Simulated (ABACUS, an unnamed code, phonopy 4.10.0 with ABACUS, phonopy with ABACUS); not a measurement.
## CsPbBr3 (Pm-3m): converging finite-displacement phonons

Aim: how the phonons of CsPbBr3 (Pm-3m) from displaced cells move with one setting.

Main program and level: ABACUS 3.10.1; DFT LDA, scalar-relativistic, plane waves, PseudoDojo norm-conserving pseudopotentials (first level).

## (1) Starting point

The structure is cubic, space group Pm-3m (No. 221). Conventional cell: a = 5.870 Å, b = 5.870 Å, c = 5.870 Å, α = 90.00°, β = 90.00°, γ = 90.00°. Cs has 12 Br at 4.15 Å nearest. Pb has 6 Br at 2.94 Å nearest. Nearest to Br lie 2 Pb at 2.94 Å and 4 Cs at 4.15 Å. Farther neighbours and most contacts between anions are not listed.

## (2) A first look

A cheap run with smearing and empty bands tells whether the crystal has a gap, which sets the smearing width and the k meshes later on.

This step: DFT LDA, scalar-relativistic, plane waves, PAW; PAW set soft_1 (unnamed code).

Input file input.yaml:

```yaml
crystal:
  lattice:
    - [5.87, 0.0, 0.0]
    - [0.0, 5.87, 0.0]
    - [0.0, 0.0, 5.87]
  atoms:
    - { symbol: Cs, position: [0.0, 0.0, 0.0] }
    - { symbol: Pb, position: [0.5, 0.5, 0.5] }
    - { symbol: Br, position: [0.0, 0.5, 0.5] }
    - { symbol: Br, position: [0.5, 0.0, 0.5] }
    - { symbol: Br, position: [0.5, 0.5, 0.0] }
kpoints:
  mp_grid: { grid: [4, 4, 4] }
hamiltonian:
  xc: lda
  pseudopotentials: { kind: paw, paw: { folder: soft_1 }, xc_functional: pbe }
scf:
  occupations: { method: gaussian, width: 0.1 }
output:
  forces: true
  stress: true
  eigenvalues: true
```

Launch:

```sh
dft run input.yaml --threads 2 --pin off --max-ram 5120MiB --backend cpu --events-out ev --progress --plain --runs-dir out
```

Numbers of over 12 decimals in the logs are rounded to 6 here.

Log:

```text
Engine: dft, x86_64-unknown-linux-gnu
Pseudopotentials: kind: paw
Pseudopotential: Cs, paw, valence charge 9, recommended cutoff 420 eV (normal), soft_1/Cs.paw
Pseudopotential: Pb, paw, valence charge 14, recommended cutoff 420 eV (normal), soft_1/Pb.paw
Pseudopotential: Br, paw, valence charge 7, recommended cutoff 420 eV (normal), soft_1/Br.paw
Functional definition: SPW92
  exchange = slater_x
  correlation = pw_c
Crystal: 5 atoms, lattice volume = 202.262 Å³
Basis set: ecut = 420 eV, 3911 PW (Γ)
Bands: 27, of which v1, the nominal top of the filled ones, is band 22 counted from 1 (21 counted from 0)
Symmetry: 48 space group operations
Space group: Pm-3m (ITA 221), of the structure as read, at distance tolerance 5.9e-5 Å
k-points: 10 of 64
Non-local potential: Cs, projectors of the file, l = 0: 3, l = 1: 2, l = 2: 2, l = 3: 2
Non-local potential: Pb, projectors of the file, l = 0: 2, l = 1: 2, l = 2: 2, l = 3: 1
[...]
--- Forces (eV/Å), atoms counted from 1 ---
  atom   1  Cs    -0.00000000    -0.00000000    -0.00000000
  atom   2  Pb     0.00000000     0.00000000     0.00000000
  atom   3  Br     0.00000000     0.00000000    -0.00000000
  atom   4  Br    -0.00000000    -0.00000000     0.00000000
  atom   5  Br    -0.00000000     0.00000000     0.00000000
  max |Σ_I F_I| component: 4.13e-29 eV/Å
--- Stress (GPa, compression-positive) ---
       -1.048535      -0.000000       0.000000
        0.000000      -1.048535       0.000000
        0.000000      -0.000000      -1.048535
  P = ⅓ Tr σ = -1.0485 GPa (-10.485 kbar)
--- Band table (eV; the first three rows and the last of 10) ---
  k-point 0: bands = [... 18 lower, 1.4086, 1.5294, 1.5294, 1.5294, 6.2094, 7.4133, 7.4133, 8.2262, ... 1 higher]
  k-point 1: bands = [... 18 lower, 1.3379, 1.4672, 1.4672, 1.5378, 6.8030, 7.6803, 7.8398, 7.8747, ... 1 higher]
  k-point 2: bands = [... 18 lower, 1.2659, 1.4158, 1.4158, 2.1075, 5.9793, 7.7228, 8.3084, 8.4771, ... 1 higher]
  k-point 9: bands = [... 18 lower, 1.9122, 1.9122, 1.9122, 3.5130, 4.8998, 4.8998, 4.8998, 7.7515, ... 1 higher]
[key lines of the parts left out:]
SCF converged after 7 iterations
Free energy (F): -25196.815788 eV
Fermi energy:    4.202448 eV
```

Run time: 1.5 s. Hardware: 2 threads of Intel Xeon Platinum 8488C (Sapphire Rapids), shared host; peak memory 0.53 GiB.

Worked out from the results:

* pressure: -1.049 GPa
* gap on the k-mesh: 1.387 eV
* volume per atom: 40.45 Å³

A gap of 1.4 eV opens on this mesh, so the crystal is taken as an insulator; the start stands at -1.0 GPa.

## (3) Relaxing the cell, ABACUS LDA

A level has its own equilibrium cell, which is sought here. Plane waves with PseudoDojo NC potentials: the basis doesn't move with the atoms and converges with the cutoff.

This step: DFT LDA, scalar-relativistic, plane waves, PseudoDojo norm-conserving pseudopotentials (ABACUS 3.10.1).

Input file relax.py:

```python
import os
import numpy as np
from ase.io import read, write
import re
import subprocess
from ase.calculators.calculator import Calculator, all_changes
from ase.data import atomic_masses, atomic_numbers
from ase.units import Bohr, GPa
from ase.constraints import FixSymmetry
from ase.optimize import BFGS
from ase.filters import FrechetCellFilter

INPUT = """INPUT_PARAMETERS
calculation scf
basis_type pw
dft_functional lda
ecutwfc 58.0
pseudo_dir ../pseudo
smearing_method gauss
smearing_sigma 0.002
scf_thr 1e-10
scf_nmax 200
mixing_type broyden
mixing_beta 0.5
symmetry 1
cal_force 1
cal_stress 1
"""
KPT = "K_POINTS\n0\nGamma\n4 4 4 0 0 0\n"


class Abacus(Calculator):
    implemented_properties = ['energy', 'free_energy', 'forces', 'stress']

    def calculate(self, atoms=None, properties=None, system_changes=all_changes):
        super().calculate(atoms, properties, system_changes)
        a, d = self.atoms, self.directory
        elements = list(dict.fromkeys(a.symbols))
        stru = 'ATOMIC_SPECIES\n' + ''.join(f'{e} {atomic_masses[atomic_numbers[e]]:.4f} {e}.upf\n' for e in elements)
        stru += f'\nLATTICE_CONSTANT\n{1 / Bohr:.10f}\n\nLATTICE_VECTORS\n' + ''.join('%.10f %.10f %.10f\n' % tuple(v) for v in a.cell)
        stru += '\nATOMIC_POSITIONS\nDirect\n'
        for e in elements:
            x = a.get_scaled_positions(wrap=False)[a.symbols == e]
            stru += f'\n{e}\n0.0\n{len(x)}\n' + ''.join('%.10f %.10f %.10f 1 1 1\n' % tuple(v) for v in x)
        os.makedirs(d, exist_ok=True)
        for name, text in (('INPUT', INPUT), ('KPT', KPT), ('STRU', stru)):
            open(f'{d}/{name}', 'w').write(text)
        subprocess.run('abacus > abacus.out', shell=True, cwd=d, check=True)
        log = open(f'{d}/OUT.ABACUS/running_scf.log').read()
        if 'convergence has not been achieved' in log:
            raise RuntimeError('SCF not converged')
        rows = lambda head, n, k: np.array([l.split()[-3:] for l in log.split(head)[-1].split('\n') if len(l.split()) == k and re.search(r'\d\.\d', l)][:n], float)
        self.results['energy'] = self.results['free_energy'] = float(re.findall(r'!FINAL_ETOT_IS\s+(\S+)', log)[-1])
        self.results['forces'] = rows('TOTAL-FORCE (eV/Angstrom)', len(a), 4)
        if 'TOTAL-STRESS' in log:
            self.results['stress'] = -rows('TOTAL-STRESS (KBAR)', 3, 3).flat[[0, 4, 8, 5, 2, 1]] * 0.1 * GPa


def calculator(label):
    return Abacus(directory=label)

atoms = read('POSCAR')
atoms.set_constraint(FixSymmetry(atoms, symprec=1e-3))
atoms.calc = calculator('relax')
opt = BFGS(FrechetCellFilter(atoms), trajectory='relax.traj')
if not opt.run(fmax=0.002, steps=80):
    raise RuntimeError('relaxation not converged')
print('cell', atoms.cell.cellpar().round(4), 'volume per atom', round(atoms.get_volume() / len(atoms), 4))
```

Input file POSCAR:

```
Cs Pb Br
 1.0000000000000000
     5.8700000000000001    0.0000000000000000    0.0000000000000000
     0.0000000000000000    5.8700000000000001    0.0000000000000000
     0.0000000000000000    0.0000000000000000    5.8700000000000001
 Cs  Pb  Br 
   1   1   3
Direct
  0.0000000000000000  0.0000000000000000  0.0000000000000000
  0.5000000000000000  0.5000000000000000  0.5000000000000000
  0.0000000000000000  0.5000000000000000  0.5000000000000000
  0.5000000000000000  0.0000000000000000  0.5000000000000000
  0.5000000000000000  0.5000000000000000  0.0000000000000000
```

Launch:

```sh
OMP_NUM_THREADS=2 python relax.py
```

Log:

```text
Info: Local MPI proc number: 1,OpenMP thread number: 2,Total thread number: 2,Local thread limit: 96
Info: Local MPI proc number: 1,OpenMP thread number: 2,Total thread number: 2,Local thread limit: 96
```

The run was cut off at its time limit.

No relaxed cell came of it, so the runs below take the starting cell.

## (4) Forces on displaced atoms, shift 0.001 Å

At the zone centre all cells move alike, so single atoms of the unit cell are moved, by 0.001 Å along the few directions that symmetry leaves unlike. No relaxation ended before, so this is the starting cell.

forces.py, as its differences from relax.py of step 3:

```diff
@@ -8,5 +8,3 @@
 from ase.units import Bohr, GPa
-from ase.constraints import FixSymmetry
-from ase.optimize import BFGS
-from ase.filters import FrechetCellFilter
+from glob import glob
 
@@ -16,3 +14,3 @@
 dft_functional lda
-ecutwfc 58.0
+ecutwfc 48.0
 pseudo_dir ../pseudo
@@ -26,3 +24,3 @@
 cal_force 1
-cal_stress 1
+cal_stress 0
 """
@@ -61,8 +59,8 @@
 
-atoms = read('POSCAR')
-atoms.set_constraint(FixSymmetry(atoms, symprec=1e-3))
-atoms.calc = calculator('relax')
-opt = BFGS(FrechetCellFilter(atoms), trajectory='relax.traj')
-if not opt.run(fmax=0.002, steps=80):
-    raise RuntimeError('relaxation not converged')
-print('cell', atoms.cell.cellpar().round(4), 'volume per atom', round(atoms.get_volume() / len(atoms), 4))
+forces = []
+for name in sorted(glob('POSCAR-*')):
+    atoms = read(name, format='vasp')
+    atoms.calc = calculator(name.replace('POSCAR', 'disp'))
+    forces.append(atoms.get_forces())
+    print(name, 'energy', round(atoms.get_potential_energy(), 6), 'eV  largest force', round(float(abs(forces[-1]).max()), 5), 'eV/A', flush=True)
+np.save('forces.npy', np.array(forces))
```

POSCAR is that of step 3.

Input file displace.py:

```python
import phonopy
from phonopy.interface.calculator import read_crystal_structure, write_supercells_with_displacements

cell, info = read_crystal_structure('POSCAR', interface_mode='vasp')
ph = phonopy.Phonopy(cell, supercell_matrix=[1, 1, 1], primitive_matrix='P')
ph.generate_displacements(distance=0.001)
write_supercells_with_displacements('vasp', ph.supercell, ph.supercells_with_displacements)
ph.save('phonopy_disp.yaml')
print(len(ph.supercells_with_displacements), 'displaced supercells of', len(ph.supercell), 'atoms')
```

Launch:

```sh
python displace.py
OMP_NUM_THREADS=2 python forces.py
```

Log:

```text
Info: Local MPI proc number: 1,OpenMP thread number: 2,Total thread number: 2,Local thread limit: 96
POSCAR-001 energy -3843.862844 eV  largest force 0.00017 eV/A
Info: Local MPI proc number: 1,OpenMP thread number: 2,Total thread number: 2,Local thread limit: 96
POSCAR-002 energy -3843.862879 eV  largest force 0.00173 eV/A
Info: Local MPI proc number: 1,OpenMP thread number: 2,Total thread number: 2,Local thread limit: 96
POSCAR-003 energy -3843.862898 eV  largest force 0.00136 eV/A
```

Numbers from this step:

| Item | Value |
| --- | --- |
| net force left over, by displaced cell | 0, 0, 0 eV/Å |

The largest force components lie between 1.7e-4 and 0.0017 eV/Å; forces this small want a tight SCF.

## (5) Force constants by phonopy, shift 0.001 Å

Forces over shifts give the constants, symmetry fills in the rest, and the drift of the forces is removed so that the acoustic modes vanish at Γ.

Input file phonons.py:

```python
import numpy as np
import phonopy

ph = phonopy.load('phonopy_disp.yaml', produce_fc=False, is_nac=False)
f = np.load('forces.npy')
ph.forces = f - f.mean(axis=1, keepdims=True)
ph.produce_force_constants()
ph.symmetrize_force_constants()
ph.run_qpoints([[0, 0, 0]])
print('THz', np.round(ph.qpoints.frequencies[0], 3))
ph.set_irreps([0, 0, 0], degeneracy_tolerance=0.05)
ph.show_irreps()
```

Launch:

```sh
python phonons.py
```

Log:

```text
THz [-0.827 -0.827 -0.827 -0.566 -0.566 -0.566 -0.    -0.     0.     0.962
  0.962  0.962  2.737  2.737  2.737]

-------------------------------
  Irreducible representations
-------------------------------
q-point: [0. 0. 0.]
Point group: m-3m
Point group at q-point: m-3m

Original rotation matrices:

     1         2         3         4         5         6
 --------  --------  --------  --------  --------  --------
  1  0  0  -1  0  0   0 -1  0   0  1  0  -1  0  0   1  0  0
  0  1  0   0 -1  0   1  0  0  -1  0  0   0 -1  0   0  1  0
  0  0  1   0  0 -1   0  0  1   0  0 -1   0  0  1   0  0 -1

     7         8         9        10        11        12
 --------  --------  --------  --------  --------  --------
  0  1  0   0 -1  0   1  0  0  -1  0  0   0 -1  0   0  1  0
 -1  0  0   1  0  0   0 -1  0   0  1  0  -1  0  0   1  0  0
  0  0  1   0  0 -1   0  0 -1   0  0  1   0  0 -1   0  0  1

    13        14        15        16        17        18
 --------  --------  --------  --------  --------  --------
 -1  0  0   1  0  0   0  1  0   0 -1  0   0  0  1   0  0 -1
  0  1  0   0 -1  0   1  0  0  -1  0  0   1  0  0  -1  0  0
  0  0 -1   0  0  1   0  0 -1   0  0  1   0  1  0   0 -1  0

    19        20        21        22        23        24
 --------  --------  --------  --------  --------  --------
  0  0  1   0  0 -1   0  0  1   0  0 -1   0  0  1   0  0 -1
  0 -1  0   0  1  0  -1  0  0   1  0  0   0  1  0   0 -1  0
  1  0  0  -1  0  0   0 -1  0   0  1  0  -1  0  0   1  0  0

    25        26        27        28        29        30
 --------  --------  --------  --------  --------  --------
  0  0 -1   0  0  1   0  0 -1   0  0  1   0  0 -1   0  0  1
  1  0  0  -1  0  0   0 -1  0   0  1  0  -1  0  0   1  0  0
  0 -1  0   0  1  0  -1  0  0   1  0  0   0  1  0   0 -1  0

    31        32        33        34        35        36
 --------  --------  --------  --------  --------  --------
  0  0 -1   0  0  1   0  1  0   0 -1  0   1  0  0  -1  0  0
[...]
37        38        39        40        41        42
 --------  --------  --------  --------  --------  --------
[...]
43        44        45        46        47        48
 --------  --------  --------  --------  --------  --------
[...]
Transformation matrix:

 1.000  0.000  0.000
 0.000  1.000  0.000
 0.000  0.000  1.000

Rotation matrices after transformation matrix:

     E         i        C4        S4       C4^2       sgh
 --------  --------  --------  --------  --------  --------
[...]
C4        S4       C4^2       sgh       C2        sgd
 --------  --------  --------  --------  --------  --------
[...]
C4^2       sgh       C2        sgd       C3        S6
 --------  --------  --------  --------  --------  --------
[...]
C2        sgd       C3        S6        C4        S4
 --------  --------  --------  --------  --------  --------
[...]
C3        S6        C2        sgd       C3        S6
 --------  --------  --------  --------  --------  --------
[...]
C4        S4        C3        S6        C4        S4
 --------  --------  --------  --------  --------  --------
[...]
0  1  0   0 -1  0   0  0  1   0  0 -1   0  0  1   0  0 -1
  1  0  0  -1  0  0   1  0  0  -1  0  0   0 -1  0   0  1  0

    C3        S6        C2        sgd       C3        S6
 --------  --------  --------  --------  --------  --------
  0 -1  0   0  1  0  -1  0  0   1  0  0   0 -1  0   0  1  0
  0  0  1   0  0 -1   0  0  1   0  0 -1   0  0 -1   0  0  1
 -1  0  0   1  0  0   0  1  0   0 -1  0   1  0  0  -1  0  0

    C2        sgd       C3        S6        C4        S4
 --------  --------  --------  --------  --------  --------
 -1  0  0   1  0  0   0  1  0   0 -1  0   1  0  0  -1  0  0
  0  0 -1   0  0  1   0  0 -1   0  0  1   0  0 -1   0  0  1
  0 -1  0   0  1  0  -1  0  0   1  0  0   0  1  0   0 -1  0

Character table:

  1 (  -0.827): T1u
    ( 3,   0.0) ( 3, 180.0) ( 1,   0.0) ( 1, 180.0) ( 1, 180.0) ( 1,   0.0)
    ( 1,   0.0) ( 1, 180.0) ( 1, 180.0) ( 1,   0.0) ( 1, 180.0) ( 1,   0.0)
    ( 1, 180.0) ( 1,   0.0) ( 1, 180.0) ( 1,   0.0) ( 0,   0.0) ( 0,   0.0)
    ( 1, 180.0) ( 1,   0.0) ( 0,   0.0) ( 0,   0.0) ( 1,   0.0) ( 1, 180.0)
    ( 0,   0.0) ( 0,   0.0) ( 1, 180.0) ( 1,   0.0) ( 0,   0.0) ( 0,   0.0)
    ( 1,   0.0) ( 1, 180.0) ( 0,   0.0) ( 0,   0.0) ( 1,   0.0) ( 1, 180.0)
    ( 0,   0.0) ( 0,   0.0) ( 1, 180.0) ( 1,   0.0) ( 0,   0.0) ( 0,   0.0)
    ( 1, 180.0) ( 1,   0.0) ( 0,   0.0) ( 0,   0.0) ( 1,   0.0) ( 1, 180.0)

  4 (  -0.566): T2u
    ( 3,   0.0) ( 3, 180.0) ( 1, 180.0) ( 1,   0.0) ( 1, 180.0) ( 1,   0.0)
    ( 1, 180.0) ( 1,   0.0) ( 1, 180.0) ( 1,   0.0) ( 1,   0.0) ( 1, 180.0)
    ( 1, 180.0) ( 1,   0.0) ( 1,   0.0) ( 1, 180.0) ( 0,   0.0) ( 0,   0.0)
    ( 1,   0.0) ( 1, 180.0) ( 0,   0.0) ( 0,   0.0) ( 1, 180.0) ( 1,   0.0)
    ( 0,   0.0) ( 0,   0.0) ( 1,   0.0) ( 1, 180.0) ( 0,   0.0) ( 0,   0.0)
    ( 1, 180.0) ( 1,   0.0) ( 0,   0.0) ( 0,   0.0) ( 1, 180.0) ( 1,   0.0)
    ( 0,   0.0) ( 0,   0.0) ( 1,   0.0) ( 1, 180.0) ( 0,   0.0) ( 0,   0.0)
    ( 1,   0.0) ( 1, 180.0) ( 0,   0.0) ( 0,   0.0) ( 1, 180.0) ( 1,   0.0)

  7 (  -0.000): T1u
[...]
10 (   0.962): T1u
[...]
13 (   2.737): T1u
    ( 3,   0.0) ( 3, 180.0) ( 1,   0.0) ( 1, 180.0) ( 1, 180.0) ( 1,   0.0)
    ( 1,   0.0) ( 1, 180.0) ( 1, 180.0) ( 1,   0.0) ( 1, 180.0) ( 1,   0.0)
    ( 1, 180.0) ( 1,   0.0) ( 1, 180.0) ( 1,   0.0) ( 0,   0.0) ( 0,   0.0)
    ( 1, 180.0) ( 1,   0.0) ( 0,   0.0) ( 0,   0.0) ( 1,   0.0) ( 1, 180.0)
    ( 0,   0.0) ( 0,   0.0) ( 1, 180.0) ( 1,   0.0) ( 0,   0.0) ( 0,   0.0)
    ( 1,   0.0) ( 1, 180.0) ( 0,   0.0) ( 0,   0.0) ( 1,   0.0) ( 1, 180.0)
    ( 0,   0.0) ( 0,   0.0) ( 1, 180.0) ( 1,   0.0) ( 0,   0.0) ( 0,   0.0)
    ( 1, 180.0) ( 1,   0.0) ( 0,   0.0) ( 0,   0.0) ( 1,   0.0) ( 1, 180.0)
```

Worked out from the results:

| Quantity | Value |
| --- | --- |
| highest optical zone-centre mode (no LO-TO term) | 91.3 cm⁻¹ |
| lowest optical zone-centre mode | -27.58 cm⁻¹ |

No LO-TO term; unit eigenvectors of the mass-weighted matrix. Modes at Γ, with each element's share of the kinetic energy (negative means imaginary):

```csv
mode,frequency (cm⁻¹),symmetry,Cs %,Pb %,Br %
1,-27.6,T1u,54,0,46
2,-27.6,T1u,54,0,46
3,-27.6,T1u,54,0,46
4,-18.9,T2u,0,0,100
5,-18.9,T2u,0,0,100
6,-18.9,T2u,0,0,100
7,0.0,T1u,23,36,41
8,0.0,T1u,23,36,41
9,0.0,T1u,23,36,41
10,32.1,T1u,23,42,35
11,32.1,T1u,23,42,35
12,32.1,T1u,23,42,35
13,91.3,T1u,0,22,78
14,91.3,T1u,0,22,78
15,91.3,T1u,0,22,78
```

Displacements in mode 1 (-27.6 cm⁻¹), the largest set to 1:
```
Cs1 -0.14  0.94  1.00
Pb2  0.00  0.02  0.02
Br3  0.01 -0.79 -0.84
Br4  0.12 -0.04 -0.84
Br5  0.12 -0.79 -0.04
```

Displacements in mode 13 (91.3 cm⁻¹), the largest set to 1:
```
Cs1  0.00 -0.01 -0.02
Pb2  0.00 -0.13 -0.33
Br3  0.00 -0.02 -0.06
Br4  0.00  0.39 -0.06
Br5  0.00 -0.02  1.00
```

The lowest optical mode at Γ is imaginary, 28i cm⁻¹.

## (6) Forces on displaced atoms, shift 0.005 Å

A small shift can drown in the noise of the forces and a large one picks up anharmonic terms, so the shift is scanned. No relaxation ended before, so this is the starting cell.

forces.py is that of step 4.

POSCAR is that of step 4.

displace.py: that of step 4 with these lines changed.

```diff
@@ -5,3 +5,3 @@
 ph = phonopy.Phonopy(cell, supercell_matrix=[1, 1, 1], primitive_matrix='P')
-ph.generate_displacements(distance=0.001)
+ph.generate_displacements(distance=0.005)
 write_supercells_with_displacements('vasp', ph.supercell, ph.supercells_with_displacements)
```

Launch:

```sh
python displace.py
OMP_NUM_THREADS=2 python forces.py
```

Log:

```text
Info: Local MPI proc number: 1,OpenMP thread number: 2,Total thread number: 2,Local thread limit: 96
POSCAR-001 energy -3843.862845 eV  largest force 0.00089 eV/A
Info: Local MPI proc number: 1,OpenMP thread number: 2,Total thread number: 2,Local thread limit: 96
POSCAR-002 energy -3843.862859 eV  largest force 0.00849 eV/A
Info: Local MPI proc number: 1,OpenMP thread number: 2,Total thread number: 2,Local thread limit: 96
POSCAR-003 energy -3843.862871 eV  largest force 0.00688 eV/A
```

The largest force components lie between 8.9e-4 and 0.0085 eV/Å; forces this small want a tight SCF.

(Part 1 of 3 ends here.)

[Host names and launcher messages were left out of these logs when they were recorded.]

[Logs are printed without paths, hosts, clocks, repeated set-up lines and the standing remarks that a program may print on its own settings, such as how far it seeks lower states.]

[Hosts, paths, dates, database ids (printed as entryN), source tags and the programs' standing remarks are cut or masked in the printed files.]
